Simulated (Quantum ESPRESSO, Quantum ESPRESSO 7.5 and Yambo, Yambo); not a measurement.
## Excitons of Mg2Ge (Fm-3m): kernels and approximations

Wanted: excitons and ε₂ of Mg2Ge (Fm-3m), with cost.

Calculated with Quantum ESPRESSO 7.5 and Yambo 5.3.0; PBE and many-body steps on it, plane waves.

The database entry behind the starting cell differs from later determinations by our own check (0.1 to 0.3 % short, probably kX units), so it need not match the best structure at ambient conditions.

## (1) Starting point

It takes space group Fm-3m (No. 225, cubic). Conventional cell: a = 6.378 Å, b = 6.378 Å, c = 6.378 Å, α = 90.00°, β = 90.00°, γ = 90.00°. Nearest to Mg lie 4 Ge at 2.76 Å. Nearest to Ge lie 8 Mg at 2.76 Å. Farther neighbours are not listed.

The cell and positions come from the Crystallography Open Database and are kept as given unless a step says otherwise.

## (2) Empty states on the mesh, 4×4×4 mesh, 291 bands

This step: Quantum ESPRESSO 7.5; DFT, PBE, plane waves, norm-conserving pseudopotentials.

The sums over transitions need many empty states on a uniform mesh; this step solves for them.

Input file pw.in:

```
&control
  calculation = 'nscf'
  prefix = 'x'
  outdir = 'o'
  pseudo_dir = 'pseudo'
/
&system
  ibrav = 0
  nat = 3
  ntyp = 2
  ecutwfc = 116.0
  nbnd = 291
  force_symmorphic = .true.
/
&electrons
  conv_thr = 1e-9
  electron_maxstep = 80
  diago_full_acc = .true.
  diago_thr_init = 5e-6
/
ATOMIC_SPECIES
  Mg 24.305 Mg.upf
  Ge 72.63 Ge.upf
CELL_PARAMETERS angstrom
  0.0000000000 3.1890000000 3.1890000000
  3.1890000000 0.0000000000 3.1890000000
  3.1890000000 3.1890000000 -0.0000000000
ATOMIC_POSITIONS crystal
  Mg 0.2500000000 0.2500000000 0.2500000000
  Mg 0.7500000000 0.7500000000 0.7500000000
  Ge 0.0000000000 0.0000000000 0.0000000000
K_POINTS automatic
  4 4 4 0 0 0
```

On the command line:

```console
OMP_NUM_THREADS=1 mpirun -n 4 pw.x -nk 4 -in pw.in > pw.out
```

Log:

```text
Program PWSCF v.7.5 starts

     This program is part of the open-source Quantum ESPRESSO suite
     for quantum simulation of materials; please cite
         "P. Giannozzi et al., J. Phys.:Condens. Matter 21 395502 (2009);
         "P. Giannozzi et al., J. Phys.:Condens. Matter 29 465901 (2017);
         "P. Giannozzi et al., J. Chem. Phys. 152 154105 (2020);
     in publications or presentations arising from this work. More details at

     Atomic positions and unit cell read from directory:
     o/x.save/

     Message from routine setup:
[...]
51.2502  51.5717  51.5717  51.8001  51.9257  51.9257  52.5018  52.5018
     [... 25 further rows ...]
   143.8331 144.2251 144.2251 145.1304 145.7524 145.7524 146.8001 148.0562
   148.0562 148.8229 148.8229

          k = 0.3536 0.0000 0.0000 (  9229 PWs)   bands (ev):

     [... further k-points ...]

     highest occupied, lowest unoccupied level (ev):     7.5212    7.6559

     XML data file, pseudopotentials, collected wavefunctions

=------------------------------------------------------------------------------=
   JOB DONE.
=------------------------------------------------------------------------------=
```

Wall time 61 s (4 MPI ranks of Arm Neoverse V1, shared host); peak memory 1.1 GiB.

This step gave:

- gap: 0.1347 eV
- k of the valence top: 0, 0, 0
- k of the conduction bottom: 0, -0.5, -0.5
- least direct gap: 1.045 eV
- k points computed: 8
- lowest point of the top converged band, above the valence top: 137.0918 eV

On this mesh the gap is 0.135 eV.

The density comes from a self-consistent run that is not shown.

## (3) Conversion and set-up

This step: Yambo 5.3.0; conversion and set-up on PBE, plane waves, norm-conserving pseudopotentials.

The states are converted to the many-body program's format and the q mesh is built.

On the command line:

```console
(cd o/x.save; p2y > p2y.log; mv SAVE ../..); yambo > setup.log
```

Log:

```text
 Yambo, version 5.3.0

 [02] CORE Variables Setup
 =========================

  [02.01] Unit cells
  ==================

  Cell kind             :  FCC
  Atoms in the cell     :  Mg  Ge
  number of Mg atoms    :  2
  number of Ge atoms    :  1

  List of atomic masses
  Mass of Mg    :  24.30500
  Mass of Ge    :  72.63000

  List of atomic coordinates    : [cc]
  Mg1       :  3.013168  3.013168  3.013168  order 1
  Mg2       :  9.039505  9.039505  9.039505  order 2
  Ge1       :  0.000000  0.000000  0.000000  order 3

[...]
==========================================

 IBZ Q-points                                      :   8
 BZ  Q-points                                      :   64

 K/Q-points units:
 rlu = crystal or reduced units; cc = cartesian coordinates; iku = interal k-units

 Q [1]          [rlu]:  0.000000  0.000000  0.000000
 Q [2]          [rlu]: -0.35706E-16 -0.79505E-17  0.25000
 Q [3]          [rlu]:  0.15901E-16  0.15901E-16 -0.50000
[...]
Q [7]          [rlu]:  0.20865E-16 -0.50000     -0.50000
 Q [8]          [rlu]:  0.250000 -0.500000 -0.250000

  [03.01] X indexes
  =================

   [03.01.01] Sigma indexes
   ========================

 [06] Game Over & Game summary
```

## (4) Screening and self-energy, 4×4×4 mesh, 291 bands, screening to 210.9 eV

G0W0 replaces the xc potential by the self-energy, built once from these orbitals. Only a window of levels is corrected, while the sums run over the empty bands that the input names.

This step: G0W0 on PBE, plane waves, norm-conserving pseudopotentials.

Input file gw1.in:

```
HF_and_locXC
gw0
dyson
ppa
em1d
rim_cut
RandQpts= 1000000
RandGvec= 1 RL
EXXRLvcs= 116 Ry
VXCRLvcs= 464 Ry
Chimod= "HARTREE"
% BndsRnXp
 1 | 291 |
%
NGsBlkXp= 15.5 Ry
% LongDrXp
 1 | 1 | 1 |
%
% GbndRnge
 1 | 291 |
%
DysSolver= "n"
ExtendOut
PPAPntXp= 27.21138 eV
% QPkrange
 1 | 1 | 20 | 23 |
 7 | 7 | 20 | 23 |
%
```

On the command line:

```console
OMP_NUM_THREADS=1 mpirun -n 4 yambo -F gw1.in -J gw1 -C gw1 > gw1.log
```

Log:

```text
 Yambo, version 5.3.0

 [02] CORE Variables Setup
 =========================

  [... cell, symmetries and grids as in the set-up ...]

  [02.05] Energies & Occupations
  ==============================

  [X] === General ===
  [X] Electronic Temperature                        :  0.000000  0.000000 [eV K]
  [X] Bosonic    Temperature                        :  0.000000  0.000000 [eV K]
  [X] Finite Temperature mode                       : no
  [X] El. density                                   :  0.64752E+24 [cm-3]
[...]
QP @ state[ 1 ] b range                          :  20  23
   QP @ state[ 2 ] K range                          :   7   7
   QP @ state[ 2 ] b range                          :  20  23
   GF energies kind                                 : Perdew, Burke & Ernzerhof(X)+Perdew, Burke & Ernzerhof(C)
   GF WF`s kind                                     : Perdew, Burke & Ernzerhof(X)+Perdew, Burke & Ernzerhof(C)
   Xs energies kind                                 : Perdew, Burke & Ernzerhof(X)+Perdew, Burke & Ernzerhof(C)
   Xs WF`s kind                                     : Perdew, Burke & Ernzerhof(X)+Perdew, Burke & Ernzerhof(C)

 [11] Game Over & Game summary
```

Numbers from this step:

```
G0W0 gap on the points computed              : 0.5380 eV
starting gap on the mesh                     : 0.1347 eV
k of the valence top                         : 0, 0, 0
k of the conduction bottom                   : 0, -0.5, -0.5
least direct G0W0 gap on the computed points : 1.621 eV
```

The gap on the mesh goes from 0.13 eV to 0.54 eV, a correction of +0.40 eV.

The gap opens by 0.403 eV; the next steps shift the empty bands rigidly by 0.575 eV, the correction at the start's least direct gap.

## (5) Excitons

Optical absorption needs the electron-hole interaction, solved here in a basis of vertical transitions on the mesh.

This step: Bethe-Salpeter equation on PBE with a scissors shift, plane waves, norm-conserving pseudopotentials.

Input file bse3.in:

```
optics
bss
bse
em1s
dipoles
rim_cut
RandQpts= 1000000
RandGvec= 1 RL
Chimod= "HARTREE"
BSKmod= "SEX"
BSEmod= "resonant"
BSSmod= "d"
BSENGexx= 30 Ry
BSENGBlk= 6 Ry
% BSEQptR
 1 | 1 |
%
% BSEBands
 19 | 25 |
%
% BEnRange
 0 | 7 | eV
%
% BDmRange
 0.1 | 0.1 | eV
%
BEnSteps= 141
% BLongDir
 1 | 0 | 0 |
%
% BndsRnXs
 1 | 146 |
%
NGsBlkXs= 6 Ry
% LongDrXs
 1 | 1 | 1 |
%
% KfnQP_E
 0.575 | 1.0 | 1.0 |
%
WRbsWF
```

On the command line:

```console
OMP_NUM_THREADS=1 mpirun -n 4 yambo -F bse3.in -J bse3 -C bse3 > bse3.log
```

Log:

```text
 Yambo, version 5.3.0

 [02] CORE Variables Setup
 =========================

  [... cell, symmetries and grids as in the set-up ...]

  [02.05] Energies & Occupations
  ==============================

  [X] === General ===
  [X] Electronic Temperature                        :  0.000000  0.000000 [eV K]
  [X] Bosonic    Temperature                        :  0.000000  0.000000 [eV K]
  [X] Finite Temperature mode                       : no
  [X] El. density                                   :  0.64752E+24 [cm-3]
  [X] Fermi Level                                   :  7.521219 [eV]

  [X] === Gaps and Widths ===
  [X] Conduction Band Min                           :  0.134711 [eV]
  [X] Valence Band Max                              :  0.000000 [eV]
  [X] Filled Bands                                  :  21
  [X] Empty Bands                                   :   22  291
  [X] Direct Gap                                    :  1.045468 [eV]
  [X] Direct Gap localized at k                     :  1
  [X] Indirect Gap                                  :  0.134711 [eV]
  [X] Indirect Gap between kpts                     :   1   7
  [X] Last valence band width                       :  2.717375 [eV]
  [X] 1st conduction band width                     :  2.645847 [eV]

 [03] Transferred momenta grid and indexing
 ==========================================

 [BZ sampling] Q-grid is User defined and/or read from the database

 IBZ Q-points                                      :   8
 BZ  Q-points                                      :   64

 K/Q-points units:
 rlu = crystal or reduced units; cc = cartesian coordinates; iku = interal k-units

 Q [1]          [rlu]:  0.000000  0.000000  0.000000
 Q [2]          [rlu]: -0.35706E-16 -0.79505E-17  0.25000
 Q [3]          [rlu]:  0.15901E-16  0.15901E-16 -0.50000
 Q [4]          [rlu]: -0.10433E-16  0.25000      0.25000
 Q [5]          [rlu]: -0.12489E-16  0.25000      0.50000
 Q [6]          [rlu]:  0.13632E-16  0.25000     -0.25000
 Q [7]          [rlu]:  0.20865E-16 -0.50000     -0.50000
 Q [8]          [rlu]:  0.250000 -0.500000 -0.250000

  [03.01] X + BSE indexes
  =======================

   [03.01.01] Sigma indexes
   ========================

 [04] Coloumb potential Random Integration (RIM)
 ===============================================

  [04.01] RIM initialization
  ==========================

  * Diagonal components only detected *

  8 x (sBL volume)        :  0.070837 [a.u.]
  sBZ random points       :  1000000
  Points outside the sBZ  :   7968281
  RL volume               :  0.566695 [a.u.]
  Integrated volume       :  0.568951 [a.u.]

  [04.02] RIM integrals
  =====================

  Gamma point sphere radius             :  0.075053 [a.u.]
  Points outside the sphere             :   800476
  [Int_sBZ(q=0) 1/q^2]*(Vol_sBZ)^(-1/3) =:  7.776341
                                 should be <:  7.795600

  Summary of Coulomb integrals for non-metallic bands |Q|[au] RIM/Bare

  Q [1] 0.100000E-4 0.997530 * Q [2] 0.225734 1.069186
  Q [4] 0.260655 1.068537 * Q [6] 0.368622 1.029949
  Q [5] 0.432248 1.023412 * Q [3] 0.451468 1.020404
  Q [7] 0.521311 1.016961 * Q [8] 0.582843 1.014075

 [WARNING] [Xs] User bands 1-146 break level degeneracy

 [05] External/Internal QP corrections
 =====================================

 [QP_apply] Action to be applied: USER defined scissor

  [05.01]  QP corrections report
  ==============================

  [K+QP] === General ===
  [K+QP] Electronic Temperature                     :  0.000000  0.000000 [eV K]
  [K+QP] Bosonic    Temperature                     :  0.000000  0.000000 [eV K]
  [K+QP] Finite Temperature mode                    : no
  [K+QP] El. density                                :  0.64752E+24 [cm-3]
  [K+QP] Fermi Level                                :  0.000000 [eV]

  [K+QP] === Gaps and Widths ===
  [K+QP] Conduction Band Min                        :  0.709711 [eV]
  [K+QP] Valence Band Max                           :  0.000000 [eV]
  [K+QP] Filled Bands                               :  21
  [K+QP] Empty Bands                                :   22  291
  [K+QP] Direct Gap                                 :  1.620468 [eV]
  [K+QP] Direct Gap localized at k                  :  1
  [K+QP] Indirect Gap                               :  0.709711 [eV]
  [K+QP] Indirect Gap between kpts                  :   1   7
  [K+QP] Last valence band width                    :  2.717375 [eV]
  [K+QP] 1st conduction band width                  :  2.645847 [eV]

  [coarse-grid] Minimum Bare Gap        [ev]:  0.134711
  [coarse-grid] Minimum Gap Correction  [ev]:  0.575000

  Eqp @ K [1]
  -162.7981 -109.9266 -109.9266 -109.9266  -76.1511  -76.1482  -42.9288  -42.9288
  -42.92875 -42.91499 -42.91499 -42.91499 -23.65475 -23.65475 -23.65475 -23.63667
   -23.637      -9.7659     -0.29845E-10 -0.13341E-10   0.0000       1.6205       3.3854       3.3854
    3.38535   6.70445   6.70445   6.72767   7.65350   7.65350   7.65350  11.44480
   18.83589  18.83589  18.83589  19.64729  19.64729  19.64729  20.84565  20.84565
   21.44826  21.44826  21.44826  26.44095  26.44095  28.60478  28.60478  28.60478
  Eqp @ K [2]
[...]
Eqp @ K [3]
[...]
Eqp @ K [4]
[...]
Eqp @ K [5]
[...]
[... 2 further k-points ...]
  Eqp @ K [8]
[...]
4.35815   9.04002   9.04002  10.11370  11.41497  12.14848  12.74019  13.12044
   13.12044  15.81617  15.81617  16.13898  17.08858  17.61532  17.81101  19.45156
   19.45156  19.72379  20.46651  20.46651  20.75340  25.98381  26.69262  26.69262

 [06] Dipoles
 ============

  [06.01] Setup: observables and procedures
  =========================================

  [WARNING] [r,Vnl^pseudo] included in position and velocity dipoles.

  [WARNING] In case H contains other non local terms, these are neglected

 [07] Static Dielectric Matrix
 =============================

 [WR./bse3//ndb.em1s]------------------------------------------------------------
  Brillouin Zone Q/K grids (IBZ/BZ)                :    8   64    8   64
  RL vectors                                       :  10849 [WF]
  Coulomb cutoff potential                         : none
  Electronic Temperature                           :  0.000000 [K]
  Bosonic    Temperature                           :  0.000000 [K]
  Static diel. fun.  energies                      : Perdew, Burke & Ernzerhof(X)+Perdew, Burke & Ernzerhof(C)
  wavefunctions                                    : Perdew, Burke & Ernzerhof(X)+Perdew, Burke & Ernzerhof(C)
  Global Gauge                                     : length
  X matrix size                                    :  137
  X band range                                     :    1  146
  X e/h energy range                               : -1.000000 -1.000000 [eV]
  X Time ordering                                  : T
  X Hxc Kernel                                     : HARTREE
  X Drude frequency                                :  0.000000  0.000000
  X poles                                          :  100.0000 [o/o]
  RL vectors in the sum                            :  10849
  [r,Vnl] included                                 : yes
  Field direction                                  :  0.577350E-5  0.577350E-5  0.577350E-5
  BZ energy Double Grid                            : no
  BZ energy DbGd points                            : 0
  BZ Q point size factor                           : -1.000000
  X Optical Averaged directions                    : none

 [08] Bethe Salpeter Equation driver
 ===================================

  [08.01] Bethe Salpeter Equation @q1
  ===================================

   [08.01.01] Transition pre-analysis @q1
   ======================================

   [08.01.02] Transition Groups build-up @q1
   =========================================

   [BSK] Transition groups (total):  16
   [BSK] Size (resonant):   768
   [BSK]         (total):   768
   [BSK] N. of matrices :  1

   [08.01.03] Loading Dipoles @q1
   ==============================

   [08.01.04] Independent Particles properties @q1
   ===============================================

   ==========================================================

   [BSE] Exchange components :  1291
   [BSE] Correlation components :   137   459

    [08.01.05.01] Screened interaction header I/O
    =============================================

    [08.01.05.02] Main kernel loop
    ==============================

    [08.01.05.03] Wave-Function Phases
    ==================================

    [BSE] WF phases found       :  50.07440 [o/o]

   [08.01.06] BSE solver(s) @q1
   ============================

   [08.01.07] Diago Solver @q1
   ===========================

 [11] Game Over & Game summary
```

Numbers from this step:

| Property | Result |
| --- | --- |
| transitions in the window | 768 |
| direct gap of the transition levels | 1.620 eV |
| lowest state | 1.567 eV |
| first strong exciton (over a fiftieth of the strongest listed) | 1.567 eV |
| binding of the lowest state below the direct gap | 0.05314 eV |
| Coulomb term of one mesh cell | 0.06893 eV |

The binding is 0.77 times the screened Coulomb term of one mesh cell (0.07 eV), so it is not shown settled.

The lowest state lies at 1.567 eV, 0.053 eV under the direct gap.

Lines within 3 meV are set at the lowest of them, and the highest group, which the list may cut short, is left out. Lines of the exciton spectrum (strongest = 100):

```
position (eV)  lines merged  strength, relative
        1.567             3                  45
        2.217             3                 100
        2.248             5                 0.0
        2.366             3                  17
        2.379             5                 0.0
        2.385             3                 0.0
```

The ε₂ has structure finer than the step of the table below, so its rows give means over 0.2 eV, whole bins alone (the curve runs from 0 to 7 eV). Peaks (eV: height): BSE 1.55: 66.5, 2.20: 147, 3.00: 109; no electron-hole interaction 1.60: 42.6, 2.40: 109, 3.15: 141, 4.25: 28.3.

Field along x; broadening 0.1 eV; transition window only. Limits: finite bands, cutoff and mesh; mesh may overstate the screening; no spin-orbit coupling; exciton not shown settled in the k mesh. The ε₂ by photon energy; means over each step:

```
photon energy (eV)    BSE  no electron-hole interaction
               0.2  0.954                         0.735
               0.4   1.21                         0.902
               0.6   1.59                          1.15
               0.8   2.23                          1.53
               1.0   3.49                          2.23
               1.2   6.80                          3.84
               1.4   23.3                          10.3
               1.6   52.9                          34.6
               1.8   21.5                          16.7
               2.0   35.6                          13.6
               2.2    120                          41.5
               2.4   63.3                          95.0
               2.6   33.0                          41.8
               2.8   39.3                          32.0
               3.0   88.3                          71.6
               3.2   44.7                           120
               3.4   18.4                          44.0
               3.6   10.3                          21.3
               3.8   6.88                          11.5
               4.0   13.1                          16.6
               4.2   17.5                          24.2
               4.4   10.3                          14.1
               4.6   3.32                          4.29
               4.8   2.56                          2.68
               5.0   3.71                          3.15
               5.2   3.60                          3.19
               5.4   2.38                          2.65
               5.6   2.09                          2.10
               5.8   3.97                          3.79
               6.0   1.63                          1.73
               6.2  1.000                          1.04
               6.4   1.45                          1.53
               6.6   2.50                          2.82
               6.8   2.74                          2.76
```

(Continued in part 2 of 3.)

[Paths, hosts, dates, memory and timing lines, banners, echoed tables and standing remarks are left out of the program output.]

[Logs are printed without paths, hosts, clocks, repeated set-up lines and the standing remarks that a program may print on its own settings, such as how far it seeks lower states.]

[Runs of the session that timed out or met a known fault of the program may be left out.]

[Hosts, paths, dates, database ids (printed as entryN), source tags and the programs' standing remarks are cut or masked in the printed files.]
